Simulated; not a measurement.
## The substitutional impurity I_O in Ga2O3 (R-3c) at charge +1

One charge state (+1) of a substitutional impurity in Ga2O3 (R-3c), run in a cell of 80 host atoms with 1 O taken out and 1 I put in.

Main program and level: unnamed code; plane-wave PAW DFT, PBEsol; relaxation and single points of a defect supercell at fixed charge in a uniform background.

## (1) The starting structure

The cell holds 80 atoms: 32 Ga, 47 O and 1 I. Cell: a = 10.665 Å, b = 10.665 Å, c = 10.665 Å, α = 55.9°, β = 55.9°, γ = 55.9°. It derives from Ga2O3 (space group R-3c). Nearest the centre at fractional (0.625, 0.276, 0.474): I48 at 0.00 Å, Ga1 at 1.93 Å, Ga42 at 1.93 Å, Ga53 at 2.08 Å, Ga54 at 2.08 Å, O80 at 2.62 Å, O19 at 2.62 Å, O15 at 2.72 Å. The cell carries charge +1.

As a file:

```xyz
80
Lattice="5.0010 2.8873 8.9658 -5.0010 2.8873 8.9658 0.0000 -5.7747 8.9658" Properties=species:S:1:pos:R:3 pbc="T T T"
Ga    0.0000    0.0000   11.5084
Ga    0.0000    0.0000    8.6647
Ga    0.0000    0.0000    1.9403
Ga    0.0000    0.0000    4.7840
O     0.7571    1.5760    5.6036
O     0.9863   -1.4437    5.6036
O    -1.7434   -0.1323    5.6036
O    -0.7571   -1.5760    7.8451
O     1.7434    0.1323    7.8451
O    -0.9863    1.4437    7.8451
Ga    0.0000   -2.8873   15.9913
Ga    0.0000   -2.8873   13.1476
Ga    0.0000   -2.8873    6.4232
Ga    0.0000   -2.8873    9.2670
O     0.7571   -1.3114   10.0866
O     0.9863   -4.3310   10.0866
O    -1.7434   -3.0197   10.0866
O    -0.7571   -4.4633   12.3280
O     1.7434   -2.7550   12.3280
O    -0.9863   -1.4437   12.3280
Ga   -2.5005    1.4437   15.9913
Ga   -2.5005    1.4437   13.1476
Ga   -2.5005    1.4437    6.4232
Ga   -2.5005    1.4437    9.2670
O    -1.7434    3.0197   10.0866
O    -1.5142    0.0000   10.0866
O    -4.2439    1.3114   10.0866
O    -3.2576   -0.1323   12.3280
O    -0.7571    1.5760   12.3280
O    -3.4868    2.8873   12.3280
Ga   -2.5005   -1.4437   20.4742
Ga   -2.5005   -1.4437   17.6305
Ga   -2.5005   -1.4437   10.9061
Ga   -2.5005   -1.4437   13.7499
O    -1.7434    0.1323   14.5695
O    -1.5142   -2.8873   14.5695
O    -4.2439   -1.5760   14.5695
O    -3.2576   -3.0197   16.8109
O    -0.7571   -1.3114   16.8109
O    -3.4868    0.0000   16.8109
Ga    2.5005    1.4437   15.9913
Ga    2.5005    1.4437   13.1476
Ga    2.5005    1.4437    6.4232
Ga    2.5005    1.4437    9.2670
O     3.2576    3.0197   10.0866
O     3.4868    0.0000   10.0866
O     0.7571    1.3114   10.0866
I     1.7434   -0.1323   12.3280
O     4.2439    1.5760   12.3280
O     1.5142    2.8873   12.3280
Ga    2.5005   -1.4437   20.4742
Ga    2.5005   -1.4437   17.6305
Ga    2.5005   -1.4437   10.9061
Ga    2.5005   -1.4437   13.7499
O     3.2576    0.1323   14.5695
O     3.4868   -2.8873   14.5695
O     0.7571   -1.5760   14.5695
O     1.7434   -3.0197   16.8109
O     4.2439   -1.3114   16.8109
O     1.5142    0.0000   16.8109
Ga    0.0000    2.8873   20.4742
Ga    0.0000    2.8873   17.6305
Ga    0.0000    2.8873   10.9061
Ga    0.0000    2.8873   13.7499
O     0.7571    4.4633   14.5695
O     0.9863    1.4437   14.5695
O    -1.7434    2.7550   14.5695
O    -0.7571    1.3114   16.8109
O     1.7434    3.0197   16.8109
O    -0.9863    4.3310   16.8109
Ga    0.0000    0.0000   24.9572
Ga    0.0000    0.0000   22.1134
Ga    0.0000    0.0000   15.3891
Ga    0.0000    0.0000   18.2328
O     0.7571    1.5760   19.0524
O     0.9863   -1.4437   19.0524
O    -1.7434   -0.1323   19.0524
O    -0.7571   -1.5760   21.2938
O     1.7434    0.1323   21.2938
O    -0.9863    1.4437   21.2938
```

The host's dielectric constants go in as inputs: (4.48, 4.48, 4.34) for the electrons alone, (13.08, 13.08, 18.82) with the ions, from a response run on this crystal (DFPT, PBEsol) at that run's own cell.

The cell's shortest repeat is 10.0 Å.

## (2) Relaxing the atoms, PBEsol

Random displacements of about 0.05 Å break the site symmetry at the start, so that the relaxation can reach a distorted minimum if there is one. Forces are taken at one point at (¼, ¼, ¼). The cell holds 1 electron fewer than the neutral one, with a uniform background that keeps it neutral on the whole.

The input, qp1.relax/input.yaml:

```yaml
crystal:
  lattice:
    - [2.50051634, 1.4436738, 4.48291352]
    - [-2.50051634, 1.4436738, 4.48291352]
    - [0.0, -2.88734754, 4.48291354]
  atoms:
    - { symbol: Ga, position: [0.85572467, 0.85572467, 0.85572467] }
    - { symbol: Ga, position: [0.64427533, 0.64427533, 0.64427533] }
    - { symbol: Ga, position: [0.14427533, 0.14427533, 0.14427533] }
    - { symbol: Ga, position: [0.35572467, 0.35572467, 0.35572467] }
    - { symbol: O, position: [0.75, 0.4472156, 0.0527844] }
    - { symbol: O, position: [0.4472156, 0.0527844, 0.75] }
    - { symbol: O, position: [0.0527844, 0.75, 0.4472156] }
    - { symbol: O, position: [0.25, 0.5527844, 0.9472156] }
    - { symbol: O, position: [0.9472156, 0.25, 0.5527844] }
    - { symbol: O, position: [0.5527844, 0.9472156, 0.25] }
  supercell: [2, 2, 2]
  defects: [{ substitution: { at: 47, symbol: I } }]
total_charge: 1
basis:
  ecutwfc: 420
  xc_grid: 2
hamiltonian:
  xc: pbesol
  pseudopotentials: { kind: paw, paw: { folder: soft_1 }, xc_functional: pbe }
kpoints:
  mp_grid: { grid: [1, 1, 1], shift: [0.25, 0.25, 0.25] }
scf:
  occupations: { method: fixed }
  max_iter: 100
output:
  forces: true
  charged_corrections:
    epsilon: [4.48, 4.48, 4.34]
    static_epsilon: [13.08, 13.08, 18.82]
relax:
  f_tol: 0.02
  max_steps: 80
  random_displacement: { amplitude: 0.05, seed: 9713 }
checkpoint:
  write: "../qp1.relax.run"
  compress: false
  write_wavefunctions: true
  write_every: 100000
```

Command:

```console
$ dft run input.yaml --threads 4 --pin off --max-ram 7536MiB --backend cpu --events-out ev --progress --plain --runs-dir out
```

Numbers of over 12 decimals in the logs are rounded to 6 here.

Log:

```text
[... repeated set-up lines and file paths are left out, and long positions are rounded to six places ...]
Engine: dft, x86_64-unknown-linux-gnu
Pseudopotentials: kind: paw
Pseudopotential: Ga, paw, valence charge 13, recommended cutoff 420 eV (normal), soft_1/Ga.paw
Pseudopotential: O, paw, valence charge 6, recommended cutoff 420 eV (normal), soft_1/O.paw
Pseudopotential: I, paw, valence charge 17, recommended cutoff 420 eV (normal), soft_1/I.paw
Functional definition: PBEsol
  exchange = pbesol_x
  correlation = pbesol_c
Crystal: 80 atoms, lattice volume = 776.784 Å³
Basis set: ecut = 420 eV, 15215 PW (Γ), exchange–correlation on 144×144×144 points (8 copies of the dense FFT grid, shifted against one another)
Bands: 437, of which v1, the nominal top of the filled ones, is band 357 counted from 1 (356 counted from 0)
Symmetry: 1 space group operations
k-points: 1
Non-local potential: Ga, projectors of the file, l = 0: 2, l = 1: 2, l = 2: 3, l = 3: 1
Non-local potential: O, projectors of the file, l = 0: 2, l = 1: 2, l = 2: 1
Non-local potential: I, projectors of the file, l = 0: 2, l = 1: 2, l = 2: 2, l = 3: 1
PAW form: soft (Blöchl's): semilocal exchange-correlation on the pseudo side does not see the compensation charge
PAW frozen core: Ga, regenerated for the run's functional, and the local potential with it (the file was generated under x = pbe(κ = 0.804, μ = 0.219515), c = pbe(β = 0.066725))
PAW frozen core: O, regenerated for the run's functional, and the local potential with it (the file was generated under x = pbe(κ = 0.804, μ = 0.219515), c = pbe(β = 0.066725))
PAW frozen core: I, regenerated for the run's functional, and the local potential with it (the file was generated under x = pbe(κ = 0.804, μ = 0.219515), c = pbe(β = 0.066725))
PAW one-centre angular grid: Ga, 590 points (default); XC on 64 Gauss nodes
PAW one-centre angular grid: O, 110 points (default); XC on 64 Gauss nodes
PAW one-centre angular grid: I, 590 points (default); XC on 64 Gauss nodes
Initial density: superposition of atomic densities (chi_scale 0.1, normalization cell, long waves kept (reshape's long-wave potential 0.26 eV rms))
Initial wavefunctions: pseudopotential atomic-orbital guess
Functional: x = pbesol(κ = 0.804, μ = 0.123457), c = pbesol(β = 0.046)
SCF iter   1: F=—  HF=-153615.272805 eV  |F-HF|=—  |Δ(HF+E_count)|=         —  Δρ=1.24e-1  dr2=5.07e1  ethr=3.10e-3  ⟨swp⟩=6.0  Hψ=1502  notcnv=0  defer=77
preconditioner: auto → Resta (q_TF=auto, 2.690 Å⁻¹)  ε∞=4.4  [insulator: Δε(μ)=3.415 eV  Ē_g=19.034 eV  n_scr=276 (ndim 8)  ℏωp=35.4 eV  f_vac=0.000  ε∞_Penn≈4.4]
SCF iter   2: F=—  HF=-153601.943960 eV  |F-HF|=—  |Δ(HF+E_count)|=    1.33e1  Δρ=5.61e-2  dr2=1.11e1  ethr=3.10e-3  ⟨swp⟩=2.0  Hψ=784  notcnv=0  defer=76
SCF iter   3: F=—  HF=-153597.406236 eV  |F-HF|=—  |Δ(HF+E_count)|=    4.54e0  Δρ=1.56e-2  dr2=1.31e0  ethr=1.55e-3  ⟨swp⟩=2.0  Hψ=669  notcnv=0  defer=77
SCF iter   4: F=—  HF=-153596.683666 eV  |F-HF|=—  |Δ(HF+E_count)|=   7.23e-1  Δρ=4.59e-3  dr2=1.38e-1  ethr=1.83e-4  ⟨swp⟩=3.0  Hψ=717  notcnv=0  defer=78
SCF iter   5: F=—  HF=-153596.778654 eV  |F-HF|=—  |Δ(HF+E_count)|=   9.50e-2  Δρ=2.70e-3  dr2=3.98e-2  ethr=1.93e-5  ⟨swp⟩=2.0  Hψ=715  notcnv=0  defer=78
SCF iter   6: F=—  HF=-153596.787802 eV  |F-HF|=—  |Δ(HF+E_count)|=   9.15e-3  Δρ=4.83e-4  dr2=1.58e-3  ethr=5.57e-6  ⟨swp⟩=3.0  Hψ=671  notcnv=0  defer=78
SCF iter   7: F=—  HF=-153596.788303 eV  |F-HF|=—  |Δ(HF+E_count)|=   5.00e-4  Δρ=3.72e-4  dr2=8.18e-4  ethr=2.21e-7  ⟨swp⟩=2.0  Hψ=835  notcnv=0  defer=78
SCF iter   8: F=—  HF=-153596.788097 eV  |F-HF|=—  |Δ(HF+E_count)|=   2.05e-4  Δρ=7.96e-5  dr2=4.32e-5  ethr=1.15e-7  ⟨swp⟩=2.0  Hψ=713  notcnv=0  defer=77
SCF iter   9: F=-153596.788114 eV  HF=-153596.788115 eV  |F-HF|=7.94e-7  |Δ(HF+E_count)|=   1.77e-5  Δρ=2.68e-5  dr2=5.07e-6  ethr=1.40e-9  ⟨swp⟩=4.0  Hψ=1512  notcnv=0
SCF 1 converged in 9 iterations: F = -153596.788114 eV  dr2 = 5.07e-6
  greatest PAW one-centre occupation: 1.000 electrons in one spin orbital (limit 2), on the I atom at site 47 (counted from 0), in its partial waves of l = 2
relax step   1: F+E_penalty+E_count = -153596.78811431 eV  Δ(F+E_penalty+E_count) = +0.000e0 eV  max|allowed force component| = 2.043e1 eV/Å  Δτ_max = 0.0000 Å  (9 SCF iters, dr2 threshold 1.00e-5 eV, accepted)
[... the SCF cycles and remarks between the steps are left out from here to the last step ...]
relax step   2: F+E_penalty+E_count = -153605.28847995 eV  Δ(F+E_penalty+E_count) = -8.500e0 eV  max|allowed force component| = 8.247e0 eV/Å  Δτ_max = 0.1949 Å  (7 SCF iters, dr2 threshold 1.00e-4 eV, accepted)
relax step   3: F+E_penalty+E_count = -153609.58071878 eV  Δ(F+E_penalty+E_count) = -4.292e0 eV  max|allowed force component| = 2.583e0 eV/Å  Δτ_max = 0.1999 Å  (7 SCF iters, dr2 threshold 1.00e-4 eV, accepted)
relax step   4: F+E_penalty+E_count = -153610.66519112 eV  Δ(F+E_penalty+E_count) = -1.084e0 eV  max|allowed force component| = 2.007e-1 eV/Å  Δτ_max = 0.2000 Å  (6 SCF iters, dr2 threshold 1.00e-4 eV, accepted)
relax step   5: F+E_penalty+E_count = -153610.69897813 eV  Δ(F+E_penalty+E_count) = -3.379e-2 eV  max|allowed force component| = 7.053e-2 eV/Å  Δτ_max = 0.0470 Å  (7 SCF iters, dr2 threshold 2.52e-6 eV, accepted)
SCF iter   1: F=—  HF=-153610.704337 eV  |F-HF|=—  |Δ(HF+E_count)|=         —  Δρ=1.48e-3  dr2=6.19e-3  ethr=8.73e-6  ⟨swp⟩=5.0  Hψ=982  notcnv=0  defer=78
SCF iter   2: F=—  HF=-153610.702561 eV  |F-HF|=—  |Δ(HF+E_count)|=   1.78e-3  Δρ=7.18e-4  dr2=1.42e-3  ethr=8.67e-7  ⟨swp⟩=2.0  Hψ=496  notcnv=0  defer=78
SCF iter   3: F=—  HF=-153610.702311 eV  |F-HF|=—  |Δ(HF+E_count)|=   2.50e-4  Δρ=1.16e-4  dr2=8.21e-5  ethr=1.99e-7  ⟨swp⟩=3.0  Hψ=669  notcnv=0  defer=78
SCF iter   4: F=—  HF=-153610.701502 eV  |F-HF|=—  |Δ(HF+E_count)|=   8.09e-4  Δρ=4.51e-5  dr2=1.33e-5  ethr=1.15e-8  ⟨swp⟩=2.0  Hψ=712  notcnv=0  defer=78
SCF iter   5: F=—  HF=-153610.701506 eV  |F-HF|=—  |Δ(HF+E_count)|=   4.03e-6  Δρ=1.84e-5  dr2=2.24e-6  ethr=1.87e-9  ⟨swp⟩=2.0  Hψ=670  notcnv=0  defer=78
SCF iter   6: F=—  HF=-153610.701506 eV  |F-HF|=—  |Δ(HF+E_count)|=   1.29e-7  Δρ=5.59e-6  dr2=2.45e-7  ethr=3.14e-10  ⟨swp⟩=2.0  Hψ=707  notcnv=0  defer=78
SCF iter   7: F=-153610.701506 eV  HF=-153610.701506 eV  |F-HF|=7.86e-9  |Δ(HF+E_count)|=   3.11e-8  Δρ=1.79e-6  dr2=2.86e-8  ethr=1.40e-11  ⟨swp⟩=4.0  Hψ=1448  notcnv=0
SCF 6 converged in 7 iterations: F = -153610.701506 eV  dr2 = 2.86e-8
relax step   6: F+E_penalty+E_count = -153610.70150626 eV  Δ(F+E_penalty+E_count) = -2.528e-3 eV  max|allowed force component| = 1.078e-2 eV/Å  Δτ_max = 0.0112 Å  (7 SCF iters, accepted)
NSCF: frozen V_eff on 1 k-points
the band table was solved once a step of the walk had ended and its energy, with any forces and stress, was formed, with the checks that follow a solve (1664 applications of the Hamiltonian). They found nothing against the state; [...]
SCF converged after 7 iterations
Free energy (F): -153610.701506 eV
Harris-Foulkes:  -153610.701506 eV  (|F-HF|=7.86e-9)
Internal energy: -153610.701506 eV  (E = F + TS)
E sigma→0 (E₀):  -153610.701506 eV
Fermi energy:    10.125571 eV
--- Per-component energies (eV) ---
  E_band       = -87.367346
  E_kinetic    = 11717.895645
  E_local      = -51870.544924  (includes V_loc(G=0)·N_el)
  E_nonlocal   = -143.048325
  E_hartree    = 31153.285603
  E_xc         = -5408.826078
  E_vxc        = -6140.934603  (∫ρ·V_xc dr)
  E_paw        = -74876.695929  (= ΣΔE_a)
  E_vpaw       = -15957.340790  (= ΣTr[D̂ρ^β])
  E_aug_tail   = 0.027965  (compensation charges beyond the density's cutoff)
  E_ewald      = -64212.481462
  E_core_change = 29.685999  (= ΣΔE_core)
  E_smearing   = -0.000000  (= −TS)
  E_closure    = -0.000000  (closes the sum)
  E_deformation_potential = 19.002620  (in the stress; not in F)
  Σ components = -153610.701506   (vs F -153610.701506, Δ=0.00e0)
--- Forces (eV/Å), atoms counted from 1 ---
  atom   1  Ga     0.00806625    -0.00506523     0.00585315
  atom   2  Ga     0.00318846    -0.00078527     0.00067279
  [... 12 atoms left out ...]
  atom  15  O     -0.00344080    -0.00102208     0.00018212
  [... 3 atoms left out ...]
  atom  19  O     -0.00018182    -0.00233499     0.00188191
  [... 22 atoms left out ...]
  atom  42  Ga    -0.00081145    -0.01077846    -0.00305113
  [... 5 atoms left out ...]
  atom  48  I     -0.00083704    -0.00258270    -0.00052812
  [... 4 atoms left out ...]
  atom  53  Ga    -0.00203348     0.00060321    -0.00237299
  atom  54  Ga     0.00043178     0.00133251     0.00310311
  atom  55  O      0.00286170     0.00359121    -0.00100281
  [... 1 atom left out ...]
  atom  57  O     -0.00318061    -0.00019379     0.00020139
  [... 22 atoms left out ...]
  atom  80  O      0.00242401    -0.00156043    -0.00117612
  max |Σ_I F_I| component: 3.04e-5 eV/Å
--- Charged-cell corrections in eV (Makov–Payne, q = +1.000 e, ε = [13.080, 13.080, 18.820]) ---
  F (periodic)     = -153610.701506  (uncorrected; the corrections below are reported, never added to it)
  E_corr1          = +0.153049  (monopole, q²α_M/2ε̄L, of the cell on which ε is isotropic)
  F Makov-Payne    = -153610.548457  (F + E_corr1; no measured alignment; for a localised charge, not one spread in a band: unchecked)
  no potential alignment in this run, which stands beside a crystal: run the host's input off dft write-host-input, and read the two finished runs by dft place-levels (neither reads a slab, a wire or a sheet, whose cell leaves a vacuum)
--- Band table (eV) ---
  k-point 0: bands = ["-34.3184", "-34.3151", "-34.2459", "-34.2080", [... 429 left out ...] "21.1040", "21.1425", "21.2059", "21.2750"]
--- Relaxed structure (6 steps of the walk, 6 accepted, 0 SCFs on fresh bases) ---
  F+E_penalty+E_count = -153610.70150626 eV   max|allowed force component| = 1.078e-2 eV/Å
  atoms:
    - { symbol: Ga, position: [0.373546, 0.476686, 0.415009] }
    - { symbol: Ga, position: [0.319919, 0.316634, 0.321052] }
    [... 12 atoms left out ...]
    - { symbol: O, position: [0.364604, 0.221212, 0.527835] }
    [... 3 atoms left out ...]
    - { symbol: O, position: [0.470863, 0.119841, 0.780790] }
    [... 22 atoms left out ...]
    - { symbol: Ga, position: [0.876610, 0.335256, 0.273319] }
    [... 5 atoms left out ...]
    - { symbol: I, position: [0.625097, 0.295211, 0.455076] }
    [... 4 atoms left out ...]
    - { symbol: Ga, position: [0.553640, 0.053446, 0.582255] }
    - { symbol: Ga, position: [0.696448, 0.168030, 0.696872] }
    - { symbol: O, position: [0.885464, 0.222400, 0.529158] }
    [... 1 atom left out ...]
    - { symbol: O, position: [0.530732, 0.371217, 0.729012] }
    [... 22 atoms left out ...]
    - { symbol: O, position: [0.779179, 0.969465, 0.630455] }
```

The job ended after 2.2 min (4 threads of Intel Xeon Platinum 8259CL at 2.50GHz (Skylake/Cascade Lake), shared host; peak memory 2.3 GiB; 8 min of CPU time).

Step by step:

```tsv
step	energy less that of the first step (eV)	largest force component (eV/Å)
1	0.0000	20.4268
2	-8.5004	8.2471
3	-12.7926	2.5826
4	-13.8771	0.2007
5	-13.9109	0.0705
6	-13.9134	0.0108
```

The atoms that moved most (Å, from the sites as typed, ahead of the random displacement, the mean shift of all atoms taken out):

```tsv
atom	dx	dy	dz	length
Ga42	0.205	0.482	0.166	0.549
Ga1	-0.518	0.064	-0.167	0.548
Ga54	0.140	-0.079	0.246	0.294
Ga53	-0.001	-0.161	-0.245	0.293
O26	-0.176	-0.093	-0.127	0.237
O7	0.169	0.106	0.127	0.237
I48	-0.096	0.167	0.001	0.192
Ga4	0.156	0.067	0.019	0.171
```

The largest force component ends at 0.0108 eV/Å, within the tolerance of 0.02 eV/Å. The energy fell by 13.91 eV, counted from the randomly displaced start.

Neighbours of I48 at the end:

```tsv
atom	distance (Å)
Ga42	2.380
Ga1	2.380
Ga54	2.488
Ga53	2.489
O80	2.835
O19	2.835
O66	2.842
O47	2.843
O55	2.880
O15	2.881
```

(Part 1 of 2 ends here.)

[Logs are printed without paths, hosts, clocks, repeated set-up lines and the standing remarks that a program may print on its own settings, such as how far it seeks lower states.]

[Hosts, paths, dates, database ids (printed as entryN), source tags and the programs' standing remarks are cut or masked in the printed files.]

[A defect's name tells the site on which it was built; relaxed atoms can leave that site.]

[For some hosts the program warned that the k-mesh of the response run may be too coarse for force constants and the static dielectric constant; such warnings are not shown here.]
